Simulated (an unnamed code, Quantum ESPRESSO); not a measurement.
# H (Cmcm): third-order response

Wanted: vibrational spectra of H (Cmcm) from linear and non-linear response.

Program: Quantum ESPRESSO 8.0 development, patched. Level of theory: DFT LDA, scalar-relativistic, plane waves, PseudoDojo norm-conserving pseudopotentials. Results are calculated unless marked as measured.

Report form: the programs' logs are mostly left out.

## 1. Starting point

It takes space group Cmcm (No. 63, orthorhombic). The conventional cell has a = 3.297 Å, b = 5.463 Å, c = 6.314 Å, α = 90.00°, β = 90.00°, γ = 90.00°. Nearest to H lie 1 H at 0.74 Å.

## 2. A first look

A cheap run with smearing and empty bands tells whether the crystal has a gap, which decides between fixed occupations and smearing later on.

Input file probe.in:

```
 &control
    calculation='scf',
    prefix='x',
    outdir='./tmp',
    pseudo_dir='./pseudo',
    tprnfor=.true.,
    tstress=.true.,
    verbosity='high',
 /
 &system
    ibrav=0,
    nat=4,
    ntyp=1,
    ecutwfc=62.0,
    occupations='smearing',
    smearing='gaussian',
    degauss=0.01,
 /
 &electrons
    conv_thr=1.0d-07,
    mixing_beta=0.7,
    electron_maxstep=100,
 /
ATOMIC_SPECIES
 H       1.0080  H.upf
CELL_PARAMETERS angstrom
     1.648531860   -2.731688230    0.000000000
     1.648531860    2.731688230    0.000000000
     0.000000000    0.000000000    6.313768620
ATOMIC_POSITIONS crystal
 H      0.567808500   0.432191500   0.999514950
 H      0.432191500   0.567808500   0.000485050
 H      0.432191500   0.567808500   0.499514950
 H      0.567808500   0.432191500   0.500485050
K_POINTS automatic
 6 6 4 0 0 0
```

Started as:

```console
> OMP_NUM_THREADS=1 mpirun -n 4 pw.x -nk 4 -in probe.in > probe.out
```

This step gave:

- volume per atom: 14.22 Å³
- pressure: 0.7193 GPa
- gap on the k-mesh: 7.817 eV

A gap of 7.8 eV opens on this mesh, so the crystal is taken as an insulator; the start stands at 0.72 GPa.

## 3. Relaxing the cell and atoms

Frequencies change by per cents with a per cent of volume, so the structure is first brought to rest at this level of theory.

Input file relax.in:

```
 &control
    calculation='vc-relax',
    prefix='x',
    outdir='./tmp',
    pseudo_dir='./pseudo',
    tprnfor=.true.,
    tstress=.true.,
    forc_conv_thr=2.0d-05,
    etot_conv_thr=1.0d-07,
    nstep=40,
 /
 &system
    ibrav=0,
    nat=4,
    ntyp=1,
    ecutwfc=62.0,
    occupations='fixed',
    nbnd=4,
 /
 &electrons
    conv_thr=1.0d-11,
    mixing_beta=0.7,
    electron_maxstep=100,
 /
 &ions
 /
 &cell
    press_conv_thr=0.2,
 /
ATOMIC_SPECIES
 H       1.0080  H.upf
CELL_PARAMETERS angstrom
     1.648531860   -2.731688230    0.000000000
     1.648531860    2.731688230    0.000000000
     0.000000000    0.000000000    6.313768620
ATOMIC_POSITIONS crystal
 H      0.567808500   0.432191500   0.999514950
 H      0.432191500   0.567808500   0.000485050
 H      0.432191500   0.567808500   0.499514950
 H      0.567808500   0.432191500   0.500485050
K_POINTS automatic
 8 8 4 0 0 0
```

Started as:

```console
> OMP_NUM_THREADS=1 mpirun -n 4 pw.x -nk 4 -in relax.in > relax.out
```

The run stopped without converging: the relaxation ran out of steps.

## 4. Relaxing the cell and atoms

The search is taken up again from its last cell, with wider thresholds.

Input file relax.in:

```
 &control
    calculation='vc-relax',
    prefix='x',
    outdir='./tmp',
    pseudo_dir='./pseudo',
    tprnfor=.true.,
    tstress=.true.,
    forc_conv_thr=1.0d-04,
    etot_conv_thr=1.0d-06,
    nstep=40,
 /
 &system
    ibrav=0,
    nat=4,
    ntyp=1,
    ecutwfc=62.0,
    occupations='fixed',
    nbnd=4,
 /
 &electrons
    conv_thr=1.0d-11,
    mixing_beta=0.7,
    electron_maxstep=100,
 /
 &ions
 /
 &cell
    press_conv_thr=0.5,
 /
ATOMIC_SPECIES
 H       1.0080  H.upf
CELL_PARAMETERS angstrom
     1.432178029   -2.325837615    0.000000000
     1.432178029    2.325837615    0.000000000
     0.000000000    0.000000000    5.587229834
ATOMIC_POSITIONS crystal
 H      0.582627746   0.417372254   0.998012988
 H      0.417372254   0.582627746   0.001987012
 H      0.417372254   0.582627746   0.498012988
 H      0.582627746   0.417372254   0.501987012
K_POINTS automatic
 8 8 4 0 0 0
```

Step by step:

| step | energy less that of the first step (eV) | largest force (eV/Å) | pressure (GPa) | volume (Å³) |
| --- | --- | --- | --- | --- |
| 1 | 0.0000 | 0.0012 | -0.17 | 37.22 |
| 2 | 0.0000 | 0.0057 | -0.15 | 37.19 |
| 3 | -0.0001 | 0.0044 | -0.15 | 37.15 |
| 4 | -0.0001 | 0.0043 | -0.14 | 37.08 |
| 5 | -0.0002 | 0.0039 | -0.13 | 36.98 |
| 6 | -0.0004 | 0.0033 | -0.11 | 36.83 |
| 7 | -0.0005 | 0.0026 | -0.08 | 36.60 |
| 8 | -0.0007 | 0.0017 | -0.04 | 36.26 |
| 9 | -0.0007 | 0.0016 | 0.01 | 35.88 |
| 10 | -0.0007 | 0.0017 | 0.00 | 35.89 |
| 11 | 0.0007 | 0.0014 | -0.03 | 35.89 |

| conventional cell, symmetrised | before | after | change |
| --- | --- | --- | --- |
| a (Å) | 2.864 | 2.822 | -1.5 % |
| b (Å) | 4.652 | 4.612 | -0.9 % |
| c (Å) | 5.587 | 5.515 | -1.3 % |
| volume (Å³/atom) | 9.31 | 8.97 | -3.6 % |

The relaxed structure:

```xyz
4
Lattice="1.4111 -2.3060 0.0000 1.4111 2.3060 0.0000 0.0000 0.0000 5.5153" Properties=species:S:1:pos:R:3 pbc="T T T"
H     1.4111   -0.3843    5.5029
H     1.4111    0.3843    0.0124
H     1.4111    0.3843    2.7453
H     1.4111   -0.3843    2.7700
```

The last row of the table of steps is pw.x's closing run on a basis chosen anew for the final cell, so its energy can jump.

This step gave:

```
volume per atom   : 8.973 Å³
pressure          : -0.028 GPa
gap on the k-mesh : 6.062 eV
```

The volume changes by -3.6 % from the cell with which this run began.

## 5. Ground state

Perturbation theory inherits every error of the wavefunctions, so the threshold is set near the limit of the arithmetic. With a gap, occupations are fixed, which also allows the response to an electric field.

Input file scf.in:

```
 &control
    calculation='scf',
    prefix='x',
    outdir='./tmp',
    pseudo_dir='./pseudo',
    tprnfor=.true.,
    tstress=.true.,
 /
 &system
    ibrav=0,
    nat=4,
    ntyp=1,
    ecutwfc=62.0,
    occupations='fixed',
    nbnd=4,
 /
 &electrons
    conv_thr=1.0d-12,
    mixing_beta=0.7,
    electron_maxstep=100,
 /
ATOMIC_SPECIES
 H       1.0080  H.upf
CELL_PARAMETERS angstrom
     1.411124965   -2.305989119    0.000000000
     1.411124965    2.305989119    0.000000000
     0.000000000    0.000000000    5.515272785
ATOMIC_POSITIONS crystal
 H      0.583324314   0.416675686   0.997757026
 H      0.416675686   0.583324314   0.002242974
 H      0.416675686   0.583324314   0.497757026
 H      0.583324314   0.416675686   0.502242974
K_POINTS automatic
 8 8 4 0 0 0
```

Started as:

```console
> OMP_NUM_THREADS=1 mpirun -n 4 pw.x -nk 4 -in scf.in > scf.out
```

The cell stands at -0.028 GPa, close enough for phonons.

## 6. Zone-centre response

At q = 0 one unit cell holds all displacements; symmetry groups them into irreducible representations that are solved one by one. The response to a field gives ε∞ and the Born charges, which polar modes need. Third-order response adds the Raman tensors.

Input file ph.in:

```
phonons
 &inputph
    prefix='x',
    outdir='./tmp',
    fildyn='g.dyn',
    tr2_ph=1.0d-18,
    epsil=.true.,
    lraman=.true.,
    elop=.true.,
 /
0.000000000000 0.000000000000 0.000000000000
```

Started as:

```console
> OMP_NUM_THREADS=1 mpirun -n 4 ph.x -nk 4 -in ph.in > ph.out
```

Read from the output:

```
miss of the charge sum rule                                       : 3.60e-4 e
largest acoustic frequency at the zone centre before the sum rule : 1.28 cm⁻¹
highest optical zone-centre mode (no LO-TO term)                  : 4081 cm⁻¹
lowest optical zone-centre mode                                   : -221.3 cm⁻¹
mean high-frequency dielectric constant                           : 1.850
```

Born charge (rows field, columns displacement), before the sum rule (e), principal values of the symmetric part by kind of site:

| atom | atoms with these values | low | middle | high | mean |
| --- | --- | --- | --- | --- | --- |
| H1 | 4 | -0.0003 | 0.0001 | 0.0006 | 0.0001 |

In full for H1:

```
 0.0001  0.0000  0.0000
 0.0000  0.0001 -0.0004
 0.0000 -0.0005  0.0001
```

High-frequency dielectric tensor:

```
1.74 0.00 0.00
0.00 2.19 0.00
0.00 0.00 1.62
```

The acoustic modes at Γ come out as far as 1.3 cm⁻¹ from zero, where they should vanish, a small numerical error; the Born charges miss their sum rule by 3.6e-4 e, which is good. The lowest optical mode is imaginary, 221i cm⁻¹, an instability at this level and on this k mesh.

## 7. Zone-centre analysis

A rigid shift of the crystal must cost nothing, but grids and finite bases break this; the acoustic sum rule is imposed before the matrix is diagonalised again.

Input file dynmat.in:

```
 &input
    fildyn='g.dyn',
    asr='crystal',
    fileig='dynmat.eig',
    lperm=.true.,
 /
```

Started as:

```console
> dynmat.x -in dynmat.in > dynmat.out
```

Unit eigenvectors of the mass-weighted matrix after the sum rule; no LO-TO term. Modes at Γ (negative means imaginary):

| mode | frequency (cm⁻¹) |
| --- | --- |
| 1 | -221.3 |
| 2 | -175.8 |
| 3 | -130.5 |
| 4 | -107.8 |
| 5 | 0.0 |
| 6 | 0.0 |
| 7 | 0.0 |
| 8 | 215.2 |
| 9 | 233.2 |
| 10 | 299.3 |
| 11 | 4079.5 |
| 12 | 4081.0 |

Displacements in mode 1 (-221.3 cm⁻¹), the largest set to 1:
```
H1   0.00 -0.03  1.00
H2   0.00  0.03 -1.00
H3   0.00 -0.03 -1.00
H4   0.00  0.03  1.00
```

Displacements in mode 8 (215.2 cm⁻¹), the largest set to 1:
```
H1   1.00  0.00  0.00
H2  -1.00  0.00  0.00
H3   1.00  0.00  0.00
H4  -1.00  0.00  0.00
```

Degenerate modes summed; imaginary modes left out. Lines of the Raman spectrum (strongest = 100):

| position (cm⁻¹) | Raman activity, relative |
| --- | --- |
| 215 | 0.0 |
| 233 | 4.8 |
| 299 | 0.0 |
| 4080 | 0.0 |
| 4081 | 100 |

The rule moves no optical mode by more than 0.1 cm⁻¹.

## 8. Sum rules set otherwise (asr no)

Without the rule the raw error of the acoustic modes shows.

Input file dynmat.in:

```
 &input
    fildyn='g.dyn',
    asr='no',
    fileig='dynmat.eig',
    lperm=.true.,
 /
```

Started as:

```console
> dynmat.x -in dynmat.in > dynmat.out
```

Numbers from this step:

* largest acoustic frequency at the zone centre before the sum rule: 1.31 cm⁻¹

Zone-centre frequencies as printed; negative means imaginary. Modes:

| mode | frequency (cm⁻¹) |
| --- | --- |
| 1 | -221.3 |
| 2 | -175.8 |
| 3 | -130.5 |
| 4 | -107.8 |
| 5 | 0.89 |
| 6 | 1.25 |
| 7 | 1.31 |
| 8 | 215.2 |
| 9 | 233.2 |
| 10 | 299.3 |
| 11 | 4080 |
| 12 | 4081 |

Against the first rule no mode moves by more than 1.4 cm⁻¹.

## 9. Sum rules set otherwise (asr simple)

The rule can be imposed in more than one way; the choices should agree where the raw error is small.

Input file dynmat.in:

```
 &input
    fildyn='g.dyn',
    asr='simple',
    fileig='dynmat.eig',
    lperm=.true.,
 /
```

Started as:

```console
> dynmat.x -in dynmat.in > dynmat.out
```

Zone-centre frequencies as printed; negative means imaginary. Modes:

| mode | frequency (cm⁻¹) |
| --- | --- |
| 1 | -221.3 |
| 2 | -175.8 |
| 3 | -130.5 |
| 4 | -107.8 |
| 5 | 0 |
| 6 | 0 |
| 7 | 0 |
| 8 | 215.2 |
| 9 | 233.2 |
| 10 | 299.3 |
| 11 | 4080 |
| 12 | 4081 |

Against the first rule no mode moves by more than 0.1 cm⁻¹.

## 10. The same in the unnamed code

A second program on the same cell, potentials, cutoff and meshes tests the implementation of the phonon response, not its convergence. Its field response is summed in its own way. Its k mesh is centred on Γ.

This step: DFT LDA, scalar-relativistic, plane waves, PseudoDojo norm-conserving pseudopotentials (unnamed code).

Input file input.yaml:

```yaml
crystal:
  lattice:
    - [1.411124965, -2.305989119, 0.0]
    - [1.411124965, 2.305989119, 0.0]
    - [0.0, 0.0, 5.515272785]
  atoms:
    - { symbol: H, position: [0.5833243142, 0.4166756858, 0.9977570265] }
    - { symbol: H, position: [0.4166756858, 0.5833243142, 0.0022429735] }
    - { symbol: H, position: [0.4166756858, 0.5833243142, 0.4977570265] }
    - { symbol: H, position: [0.5833243142, 0.4166756858, 0.5022429735] }
kpoints:
  mp_grid: { grid: [8, 8, 4] }
hamiltonian:
  xc: lda
  pseudopotentials: { kind: nc, accuracy: standard }
scf:
  occupations: { method: fixed }
output:
  eigenvalues: true
basis:
  ecutwfc: 843.553
phonons:
  method: dfpt
  dielectric: true
  rigid_motions: translations
  raman: true
```

Started as:

```console
> dft run input.yaml --threads 4 --pin off --max-ram 8192MiB --backend cpu --events-out ev --progress --plain --runs-dir out
```

It took 20 s on 4 threads; peak memory 0.62 GiB.

Numbers from this step:

```
sum-rule residual before enforcement     : 4.35e-6 eV/Å²
miss of the charge sum rule              : 0.001076 e
estimated error of the dielectric tensor : 0.004227
estimated error of the Born charges      : 0.001743 e
lowest optical zone-centre mode          : -221.2 cm⁻¹
```

Activity x (w_L - w)^4 (n + 1)/w, 532 nm, 300 K; imaginary modes left out. Raman lines, with heights relative to the strongest:

| position (cm⁻¹) | Stokes intensity, strongest 100 |
| --- | --- |
| 215 | 0.0 |
| 233 | 100 |
| 299 | 0.0 |
| 4080 | 0.0 |
| 4081 | 32 |

## 11. Side by side: QE PseudoDojo and the unnamed code, PseudoDojo

Worked out from the results:

```yaml
root_mean_square_difference: 0.09 cm⁻¹
largest_difference: 0.18 cm⁻¹
```

Frequencies side by side, by row:

| q (reciprocal lattice) | mode | QE PseudoDojo (cm⁻¹) | unnamed code, PseudoDojo (cm⁻¹) |
| --- | --- | --- | --- |
| 0 0 0 | 1 | -221.3 | -221.2 |
| 0 0 0 | 2 | -175.8 | -175.7 |
| 0 0 0 | 3 | -130.5 | -130.3 |
| 0 0 0 | 4 | -107.8 | -107.6 |
| 0 0 0 | 5 | 0 | 0 |
| 0 0 0 | 6 | 0 | 0 |
| 0 0 0 | 7 | 0 | 0 |
| 0 0 0 | 8 | 215.2 | 215.3 |
| 0 0 0 | 9 | 233.2 | 233.2 |
| 0 0 0 | 10 | 299.3 | 299.4 |
| 0 0 0 | 11 | 4080 | 4080 |
| 0 0 0 | 12 | 4081 | 4081 |

The two runs side by side. Further quantities:

| quantity | QE PseudoDojo | unnamed code, PseudoDojo |
| --- | --- | --- |
| mean ε∞ | 1.85 | 1.85 |
| largest Born charge in size (e; the first before, the second after the charge sum rule) | 0 | 0 |
| summed IR intensity ((D/Å)²/amu) | 0 | 0 |
| summed Raman activity (Å⁴/amu) | 2047 | 2044 |

At the zone centre the largest difference (acoustic modes at Γ apart) is 0.004 % of the highest mode.

## 12. What came out

```
space group after relaxation                                           : Cmcm
volume per atom                                                        : 8.97 Å³
gap on the k-mesh                                                      : 6.06 eV
highest optical zone-centre mode (no LO-TO term)                       : 4081 cm⁻¹
lowest optical zone-centre mode                                        : -221.3 cm⁻¹
mean high-frequency dielectric constant                                : 1.85
imaginary optical modes at the zone centre (no q mesh in this session) : yes
largest difference from the unnamed code, PseudoDojo                             : 0.18 cm⁻¹
```

In words: The largest Raman activity of H (Cmcm) lies at 4081 cm⁻¹. At the LDA level the optical modes of H (Cmcm) at the zone centre run from 221i to 4081 cm⁻¹, so the structure is a saddle point, with 4 modes beyond 10i cm⁻¹ there. Of the 9 optical modes, 6 are Raman active alone, 2 are infrared active alone and 1 is silent; inversion symmetry keeps the two sets apart. QE PseudoDojo and the unnamed code, PseudoDojo agree to 0.18 cm⁻¹ (0.004 % of the highest mode compared) on all solved modes but the acoustic ones at Γ. These are harmonic frequencies at zero temperature: anharmonic shifts and linewidths and thermal expansion are left out. The relaxation ran at 62 Ry, under the 74 Ry recommended for these files; the stress of so short a basis can leave the cell about one per cent too small. The unnamed code warns that the cutoff lies 16 % under the one recommended for these files; agreement at one cutoff is not convergence. The build is a development version in which the Raman tensors of release 7.5 are mended; dynmat.x leaves out the electro-optic term of LO lines. The structure comes from a database and need not be the phase that is stable at ambient conditions.

[Host names and launcher messages were left out of these logs when they were recorded.]

[Logs are printed without paths, hosts, clocks, repeated set-up lines and the standing remarks that a program may print on its own settings, such as how far it seeks lower states.]

[Hosts, paths, dates, database ids (printed as entryN), source tags and the programs' standing remarks are cut or masked in the printed files.]
